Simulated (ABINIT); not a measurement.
# Beyond one shot: NbAgO3 (Pm-3m), part 3 of 3

Wanted: G0W0 and self-consistent gaps of NbAgO3 (Pm-3m), with the cost of the cycles.

ABINIT 10.8.3; LDA and many-body steps on it, plane waves. Known limits of the many-body steps: not at the basis limit; d shell near the gap, gap tends to lie low; no spin-orbit coupling; coarse k mesh.

So far. Step 11 (QSGW, cycle 3): Against the cycle before, the gap moves by +0.044 eV.

### 14. QSGW, cycle 4

This step: QSGW on LDA, plane waves, norm-conserving pseudopotentials.

File run.abi:

```
acell 3*1.0 Angstrom
rprim 
  4.023986000000 0.000000000000 0.000000000000
  0.000000000000 4.023986000000 0.000000000000
  0.000000000000 0.000000000000 4.023986000000
ntypat 3
znucl 41 47 8
natom 5
typat 1 2 3 3 3
xred 
  0.000000000000 0.000000000000 0.000000000000
  0.500000000000 0.500000000000 0.500000000000
  0.500000000000 0.000000000000 0.000000000000
  0.000000000000 0.500000000000 0.000000000000
  0.000000000000 0.000000000000 0.500000000000
pp_dirpath "pseudos"
pseudos "Nb.upf, Ag.upf, O.upf"
ecut 39
ngkpt 2 2 2
nshiftk 1
shiftk 0 0 0
kptopt 1
chksymbreak 0
istwfk *1
occopt 1
irdwfk 1
optdriver 4
nband 51
gwcalctyp 28
ecutsigx 39
symsigma 0
nkptgw 4
kptgw 
  0.0000000000 0.0000000000 0.0000000000
  0.5000000000 0.0000000000 0.0000000000
  0.5000000000 0.5000000000 0.0000000000
  0.5000000000 0.5000000000 0.5000000000
bdgw 
  12 34
  12 34
  12 34
  12 34
ecuteps 3.2
irdscr 1
ppmodel 1
irdqps 1
rhoqpmix 0.3
indata_prefix "in"
outdata_prefix "out"
tmpdata_prefix "tmp"
```

Command:

```sh
$ OMP_NUM_THREADS=1 mpirun -n 4 abinit run.abi > log
```

Numbers of over 12 decimals in the logs are rounded to 6 here.

What it wrote:

```text
.Version 10.8.3 of ABINIT. v10.8.2 released Aug 2026.

 Symmetries : space group Pm -3 m (#221); Bravais cP (primitive cubic)
[... echo of the input left out ...]
== DATASET  1 ==================================================================
-   mpi_nproc: 4, omp_nthreads: 1 (-1 if OMP is not activated)

--- !DatasetInfo
iteration_state: {dtset: 1, }
dimensions: {natom: 5, nkpt: 4, mband: 51, nsppol: 1, nspinor: 1, nspden: 1, mpw: 5137, }
cutoff_energies: {ecut:  39.0, pawecutdg:  -1.0, }
[...]
.  kptgw no:  2; Maximum DeltaE = (   0.057   0.001) for band index: 15
.  kptgw no:  3; Maximum DeltaE = (   0.049  -0.000) for band index: 19
.  kptgw no:  4; Maximum DeltaE = (   0.054   0.000) for band index: 18

== END DATASET(S) ==============================================================
================================================================================

 -outvars: echo values of variables after computation  --------
           etotal      0.0000000000E+00
            nband          51
             nkpt           4
          spgroup         221
 [... the other variables as echoed above ...]

 Calculation completed.
```

Wall time 12 s (4 MPI ranks of Arm Neoverse V2, shared host); peak memory 1.2 GiB.

This step gave:

| Quantity | Value |
| --- | --- |
| quasiparticle gap on the mesh | 2.658 eV |
| gap of the density functional on the mesh | 1.309 eV |
| k of the valence top | 0.5, 0.5, 0 |
| k of the conduction bottom | 0.5, 0, 0 |
| least direct quasiparticle gap on the computed points | 3.296 eV |

Against the cycle before, the gap moves by −0.237 eV.

### 15. Screening, 2×2×2 mesh, 51 bands, screening to 87.1 eV

This step: RPA screening on LDA, plane waves, norm-conserving pseudopotentials.

run.abi, as its differences from that of step 14:

```diff
@@ -26,23 +26,13 @@
 irdwfk 1
-optdriver 4
+optdriver 3
 nband 51
+ecuteps 3.2
+inclvkb 2
+awtr 1
+symchi 1
 gwcalctyp 28
-ecutsigx 39
-symsigma 0
-nkptgw 4
-kptgw 
-  0.0000000000 0.0000000000 0.0000000000
-  0.5000000000 0.0000000000 0.0000000000
-  0.5000000000 0.5000000000 0.0000000000
-  0.5000000000 0.5000000000 0.5000000000
-bdgw 
-  12 34
-  12 34
-  12 34
-  12 34
-ecuteps 3.2
-irdscr 1
-ppmodel 1
-irdqps 1
-rhoqpmix 0.3
+mbpt_sciss 1.627 eV
+nqptdm 1
+qptdm 
+  0 0 0
 indata_prefix "in"
```

What it wrote:

```text
.Version 10.8.3 of ABINIT. v10.8.2 released Aug 2026.

 Symmetries : space group Pm -3 m (#221); Bravais cP (primitive cubic)
[... echo of the input left out ...]
== DATASET  1 ==================================================================
-   mpi_nproc: 4, omp_nthreads: 1 (-1 if OMP is not activated)

--- !DatasetInfo
iteration_state: {dtset: 1, }
dimensions: {natom: 5, nkpt: 4, mband: 51, nsppol: 1, nspinor: 1, nspden: 1, mpw: 5137, }
cutoff_energies: {ecut:  39.0, pawecutdg:  -1.0, }
[...]
[... chi0 elements left out ...]
 For q-point:  0.000010 0.000020 0.000030
  dielectric constant =  11.7779
  dielectric constant without local fields =  12.0750

  Average fulfillment of the sum rule on Im[epsilon] for q-point    1 :     26.13  [%]
[... wings left out ...]
== END DATASET(S) ==============================================================
================================================================================

 -outvars: echo values of variables after computation  --------
           etotal      0.0000000000E+00
            nband          51
             nkpt           4
          spgroup         221
 [... the other variables as echoed above ...]

 Calculation completed.
```

Elapsed: 4.8 s, on 4 MPI ranks; peak memory 0.49 GiB.

This step gave:

* ε∞ with local fields, on this mesh, along the program's q direction: 11.78
* the same without local fields: 12.07
* plasma frequency: 32.53 eV
* plane waves in the screening matrix: 123

This screening uses the functional's bands under a rigid shift, the mean opening of the cycle before.

### 16. Screening, 2×2×2 mesh, 51 bands, screening to 87.1 eV

This step: RPA screening on LDA from quasiparticle energies and orbitals, plane waves, norm-conserving pseudopotentials.

run.abi, as its differences from that of step 15:

```diff
@@ -32,7 +32,9 @@
 symchi 1
+irdqps 1
 gwcalctyp 28
-mbpt_sciss 1.627 eV
-nqptdm 1
+nqptdm 3
 qptdm 
-  0 0 0
+  0.5000000000 0.0000000000 0.0000000000
+  0.5000000000 0.5000000000 0.0000000000
+  0.5000000000 0.5000000000 0.5000000000
 indata_prefix "in"
```

File mrgscr.stdin:

```
2
merged
q0_SCR
out_SCR
1
```

Command:

```sh
$ OMP_NUM_THREADS=1 mpirun -n 4 abinit run.abi > log; mrgscr < mrgscr.stdin
```

What it wrote:

```text
.Version 10.8.3 of ABINIT. v10.8.2 released Aug 2026.

 Symmetries : space group Pm -3 m (#221); Bravais cP (primitive cubic)
[... echo of the input left out ...]
== DATASET  1 ==================================================================
-   mpi_nproc: 4, omp_nthreads: 1 (-1 if OMP is not activated)

--- !DatasetInfo
iteration_state: {dtset: 1, }
dimensions: {natom: 5, nkpt: 4, mband: 51, nsppol: 1, nspinor: 1, nspden: 1, mpw: 5137, }
cutoff_energies: {ecut:  39.0, pawecutdg:  -1.0, }
[...]
q-point number  1        q = ( 0.500000, 0.000000, 0.000000) [r.l.u.]
--------------------------------------------------------------------------------
[... chi0 elements left out ...]
  Average fulfillment of the sum rule on Im[epsilon] for q-point    2 :     36.92  [%]

--------------------------------------------------------------------------------
  q-point number  2        q = ( 0.500000, 0.500000, 0.000000) [r.l.u.]
--------------------------------------------------------------------------------
[... chi0 elements left out ...]
  Average fulfillment of the sum rule on Im[epsilon] for q-point    3 :     33.50  [%]

 [... 1 further q-points ...]
```

The job ended after 3.3 s (4 MPI ranks; peak memory 0.49 GiB; 13 s of CPU time).

Numbers from this step:

- plasma frequency: 32.53 eV
- plane waves in the screening matrix: 123

This screening reads the quasiparticle levels of the cycle before.

### 17. QSGW, cycle 5

This step: QSGW on LDA, plane waves, norm-conserving pseudopotentials.

run.abi, as its differences from that of step 16:

```diff
@@ -26,12 +26,10 @@
 irdwfk 1
-optdriver 3
+optdriver 4
 nband 51
-ecuteps 3.2
-inclvkb 2
-awtr 1
-symchi 1
-irdqps 1
 gwcalctyp 28
-nqptdm 3
-qptdm 
+ecutsigx 39
+symsigma 0
+nkptgw 4
+kptgw 
+  0.0000000000 0.0000000000 0.0000000000
   0.5000000000 0.0000000000 0.0000000000
@@ -39,2 +37,12 @@
   0.5000000000 0.5000000000 0.5000000000
+bdgw 
+  12 34
+  12 34
+  12 34
+  12 34
+ecuteps 3.2
+irdscr 1
+ppmodel 1
+irdqps 1
+rhoqpmix 0.3
 indata_prefix "in"
```

Command:

```sh
$ OMP_NUM_THREADS=1 mpirun -n 4 abinit run.abi > log
```

What it wrote:

```text
.Version 10.8.3 of ABINIT. v10.8.2 released Aug 2026.

 Symmetries : space group Pm -3 m (#221); Bravais cP (primitive cubic)
[... echo of the input left out ...]
== DATASET  1 ==================================================================
-   mpi_nproc: 4, omp_nthreads: 1 (-1 if OMP is not activated)

--- !DatasetInfo
iteration_state: {dtset: 1, }
dimensions: {natom: 5, nkpt: 4, mband: 51, nsppol: 1, nspinor: 1, nspden: 1, mpw: 5137, }
cutoff_energies: {ecut:  39.0, pawecutdg:  -1.0, }
[...]
.  kptgw no:  2; Maximum DeltaE = (   0.050  -0.001) for band index: 15
.  kptgw no:  3; Maximum DeltaE = (   0.050  -0.000) for band index: 17
.  kptgw no:  4; Maximum DeltaE = (   0.052   0.000) for band index: 18

== END DATASET(S) ==============================================================
================================================================================

 -outvars: echo values of variables after computation  --------
           etotal      0.0000000000E+00
            nband          51
             nkpt           4
          spgroup         221
 [... the other variables as echoed above ...]

 Calculation completed.
```

The job ended after 12 s (4 MPI ranks; peak memory 1.2 GiB).

This step gave:

| Property | Result |
| --- | --- |
| quasiparticle gap on the mesh | 2.543 eV |
| gap of the density functional on the mesh | 1.309 eV |
| k of the valence top | 0.5, 0.5, 0 |
| k of the conduction bottom | 0.5, 0, 0 |
| least direct quasiparticle gap on the computed points | 3.181 eV |

Against the cycle before, the gap moves by −0.115 eV.

### 18. Screening, 2×2×2 mesh, 51 bands, screening to 87.1 eV

This step: RPA screening on LDA, plane waves, norm-conserving pseudopotentials.

run.abi, as its differences from that of step 17:

```diff
@@ -26,23 +26,13 @@
 irdwfk 1
-optdriver 4
+optdriver 3
 nband 51
+ecuteps 3.2
+inclvkb 2
+awtr 1
+symchi 1
 gwcalctyp 28
-ecutsigx 39
-symsigma 0
-nkptgw 4
-kptgw 
-  0.0000000000 0.0000000000 0.0000000000
-  0.5000000000 0.0000000000 0.0000000000
-  0.5000000000 0.5000000000 0.0000000000
-  0.5000000000 0.5000000000 0.5000000000
-bdgw 
-  12 34
-  12 34
-  12 34
-  12 34
-ecuteps 3.2
-irdscr 1
-ppmodel 1
-irdqps 1
-rhoqpmix 0.3
+mbpt_sciss 1.532 eV
+nqptdm 1
+qptdm 
+  0 0 0
 indata_prefix "in"
```

What it wrote:

```text
.Version 10.8.3 of ABINIT. v10.8.2 released Aug 2026.

 Symmetries : space group Pm -3 m (#221); Bravais cP (primitive cubic)
[... echo of the input left out ...]
== DATASET  1 ==================================================================
-   mpi_nproc: 4, omp_nthreads: 1 (-1 if OMP is not activated)

--- !DatasetInfo
iteration_state: {dtset: 1, }
dimensions: {natom: 5, nkpt: 4, mband: 51, nsppol: 1, nspinor: 1, nspden: 1, mpw: 5137, }
cutoff_energies: {ecut:  39.0, pawecutdg:  -1.0, }
[...]
[... chi0 elements left out ...]
 For q-point:  0.000010 0.000020 0.000030
  dielectric constant =  11.9983
  dielectric constant without local fields =  12.3076

  Average fulfillment of the sum rule on Im[epsilon] for q-point    1 :     26.02  [%]
[... wings left out ...]
== END DATASET(S) ==============================================================
================================================================================

 -outvars: echo values of variables after computation  --------
           etotal      0.0000000000E+00
            nband          51
             nkpt           4
          spgroup         221
 [... the other variables as echoed above ...]

 Calculation completed.
```

It took 5.4 s on 4 MPI ranks; peak memory 0.32 GiB.

This step gave:

```yaml
eps_infinity_with_local_fields_on_this_mesh_along_the_program_s_q_direction: 12.00
the_same_without_local_fields: 12.31
plasma_frequency: 32.53 eV
plane_waves_in_the_screening_matrix: 123
```

This screening uses the functional's bands under a rigid shift, the mean opening of the cycle before.

### 19. Screening, 2×2×2 mesh, 51 bands, screening to 87.1 eV

This step: RPA screening on LDA from quasiparticle energies and orbitals, plane waves, norm-conserving pseudopotentials.

run.abi, as its differences from that of step 18:

```diff
@@ -32,7 +32,9 @@
 symchi 1
+irdqps 1
 gwcalctyp 28
-mbpt_sciss 1.532 eV
-nqptdm 1
+nqptdm 3
 qptdm 
-  0 0 0
+  0.5000000000 0.0000000000 0.0000000000
+  0.5000000000 0.5000000000 0.0000000000
+  0.5000000000 0.5000000000 0.5000000000
 indata_prefix "in"
```

mrgscr.stdin is that of step 16.

Command:

```sh
$ OMP_NUM_THREADS=1 mpirun -n 4 abinit run.abi > log; mrgscr < mrgscr.stdin
```

What it wrote:

```text
.Version 10.8.3 of ABINIT. v10.8.2 released Aug 2026.

 Symmetries : space group Pm -3 m (#221); Bravais cP (primitive cubic)
[... echo of the input left out ...]
== DATASET  1 ==================================================================
-   mpi_nproc: 4, omp_nthreads: 1 (-1 if OMP is not activated)

--- !DatasetInfo
iteration_state: {dtset: 1, }
dimensions: {natom: 5, nkpt: 4, mband: 51, nsppol: 1, nspinor: 1, nspden: 1, mpw: 5137, }
cutoff_energies: {ecut:  39.0, pawecutdg:  -1.0, }
[...]
q-point number  1        q = ( 0.500000, 0.000000, 0.000000) [r.l.u.]
--------------------------------------------------------------------------------
[... chi0 elements left out ...]
  Average fulfillment of the sum rule on Im[epsilon] for q-point    2 :     36.86  [%]

--------------------------------------------------------------------------------
  q-point number  2        q = ( 0.500000, 0.500000, 0.000000) [r.l.u.]
--------------------------------------------------------------------------------
[... chi0 elements left out ...]
  Average fulfillment of the sum rule on Im[epsilon] for q-point    3 :     33.44  [%]

 [... 1 further q-points ...]
```

The job ended after 3.3 s (4 MPI ranks; peak memory 0.49 GiB; 13 s of CPU time).

Numbers from this step:

```yaml
plasma_frequency: 32.53 eV
plane_waves_in_the_screening_matrix: 123
```

This screening reads the quasiparticle levels of the cycle before.

### 20. QSGW, cycle 6

This step: QSGW on LDA, plane waves, norm-conserving pseudopotentials.

run.abi, as its differences from that of step 19:

```diff
@@ -26,12 +26,10 @@
 irdwfk 1
-optdriver 3
+optdriver 4
 nband 51
-ecuteps 3.2
-inclvkb 2
-awtr 1
-symchi 1
-irdqps 1
 gwcalctyp 28
-nqptdm 3
-qptdm 
+ecutsigx 39
+symsigma 0
+nkptgw 4
+kptgw 
+  0.0000000000 0.0000000000 0.0000000000
   0.5000000000 0.0000000000 0.0000000000
@@ -39,2 +37,12 @@
   0.5000000000 0.5000000000 0.5000000000
+bdgw 
+  12 34
+  12 34
+  12 34
+  12 34
+ecuteps 3.2
+irdscr 1
+ppmodel 1
+irdqps 1
+rhoqpmix 0.3
 indata_prefix "in"
```

Command:

```sh
$ OMP_NUM_THREADS=1 mpirun -n 4 abinit run.abi > log
```

What it wrote:

```text
.Version 10.8.3 of ABINIT. v10.8.2 released Aug 2026.

 Symmetries : space group Pm -3 m (#221); Bravais cP (primitive cubic)
[... echo of the input left out ...]
== DATASET  1 ==================================================================
-   mpi_nproc: 4, omp_nthreads: 1 (-1 if OMP is not activated)

--- !DatasetInfo
iteration_state: {dtset: 1, }
dimensions: {natom: 5, nkpt: 4, mband: 51, nsppol: 1, nspinor: 1, nspden: 1, mpw: 5137, }
cutoff_energies: {ecut:  39.0, pawecutdg:  -1.0, }
[...]
.  kptgw no:  2; Maximum DeltaE = (  -0.017  -0.001) for band index:  9
.  kptgw no:  3; Maximum DeltaE = (   0.001   0.000) for band index:  7
.  kptgw no:  4; Maximum DeltaE = (  -0.016   0.000) for band index: 11

== END DATASET(S) ==============================================================
================================================================================

 -outvars: echo values of variables after computation  --------
           etotal      0.0000000000E+00
            nband          51
             nkpt           4
          spgroup         221
 [... the other variables as echoed above ...]

 Calculation completed.
```

Run time: 12 s. Hardware: 4 MPI ranks; peak memory 1.2 GiB.

This step gave:

```
quasiparticle gap on the mesh                         : 2.538 eV
gap of the density functional on the mesh             : 1.309 eV
k of the valence top                                  : 0.5, 0.5, 0
k of the conduction bottom                            : 0.5, 0, 0
least direct quasiparticle gap on the computed points : 3.169 eV
```

Against the cycle before, the gap moves by −0.005 eV.

### 21. The runs together

Times are wall times on 4 MPI ranks of Arm Neoverse V2, shared host, good to a factor of about two. A run's time includes the screening step that it read.

```csv
run,mesh,bands,screening cutoff (eV),DFT gap (eV),gap on the mesh (eV),direct (eV),ε∞ used,time
G0W0,2×2×2,51,87.1,1.309,2.637,3.177,18.18,9.6 s
"QSGW, cycle 1",2×2×2,51,87.1,1.309,2.447,3.417,18.18,17 s
"QSGW, cycle 2",2×2×2,51,87.1,1.309,2.851,3.692,12.17,20 s
"QSGW, cycle 3",2×2×2,51,87.1,1.309,2.895,3.521,11.37,20 s
"QSGW, cycle 4",2×2×2,51,87.1,1.309,2.658,3.296,11.42,20 s
"QSGW, cycle 5",2×2×2,51,87.1,1.309,2.543,3.181,11.78,20 s
"QSGW, cycle 6",2×2×2,51,87.1,1.309,2.538,3.169,12.00,21 s
```

### 22. Outcome

```yaml
g0w0: 2.637 eV
qsgw_cycle_1: 2.447 eV
qsgw_cycle_2: 2.851 eV
qsgw_cycle_3: 2.895 eV
qsgw_cycle_4: 2.658 eV
qsgw_cycle_5: 2.543 eV
qsgw_cycle_6: 2.538 eV
known_limits: not at the basis limit; d shell near the gap, gap tends to lie low; no spin-orbit coupling; coarse k mesh
```

Only the bands that the input lists are updated; the others, empty or deep, keep the functional's energies or take a rigid shift. QSGW ends at 2.54 eV, −0.10 eV from G0W0, after 6 cycles that took 1.9 min beside the first screening; the last moved the gap by 0.005 eV. Bands and cutoff are finite, so the gap is not at the basis limit. The miss can reach some tenths of an eV and take either sign; the mesh is an error of its own. The 2×2×2 mesh is coarse for this cell, which bears on the long-range parts of exchange and screening. This is the ideal cubic cell; many perovskites, halides above all, are cubic only on average, and local tilts or off-centring can widen the gap. In the updated screening the q = 0 part is built from Kohn-Sham bands under a rigid shift, the other q from the quasiparticle levels. A d shell, filled or nearly so, lies near the gap. One-shot GW converges very slowly in bands there, not always from below, and on a semilocal start the gap tends to come out low; starts rich in exact exchange can overshoot instead. The many-body steps are scalar-relativistic: spin-orbit coupling is not in them.

[Paths, hosts, dates, memory and timing lines, banners, echoed tables and standing remarks are left out of the program output.]

[Logs are printed without paths, hosts, clocks, repeated set-up lines and the standing remarks that a program may print on its own settings, such as how far it seeks lower states.]

[Runs of the session that timed out or met a known fault of the program may be left out.]

[Hosts, paths, dates, database ids (printed as entryN), source tags and the programs' standing remarks are cut or masked in the printed files.]

[G0W0 gaps are taken among the corrected bands and points alone; a level outside them can change the order at an edge.]

[Where the unnamed code stands beside ABINIT at settings called matched, ABINIT's density can come from a denser mesh and the files from another edition; pairs whose starting gaps differed by over 0.03 eV were left out, so agreement reads better than it is.]
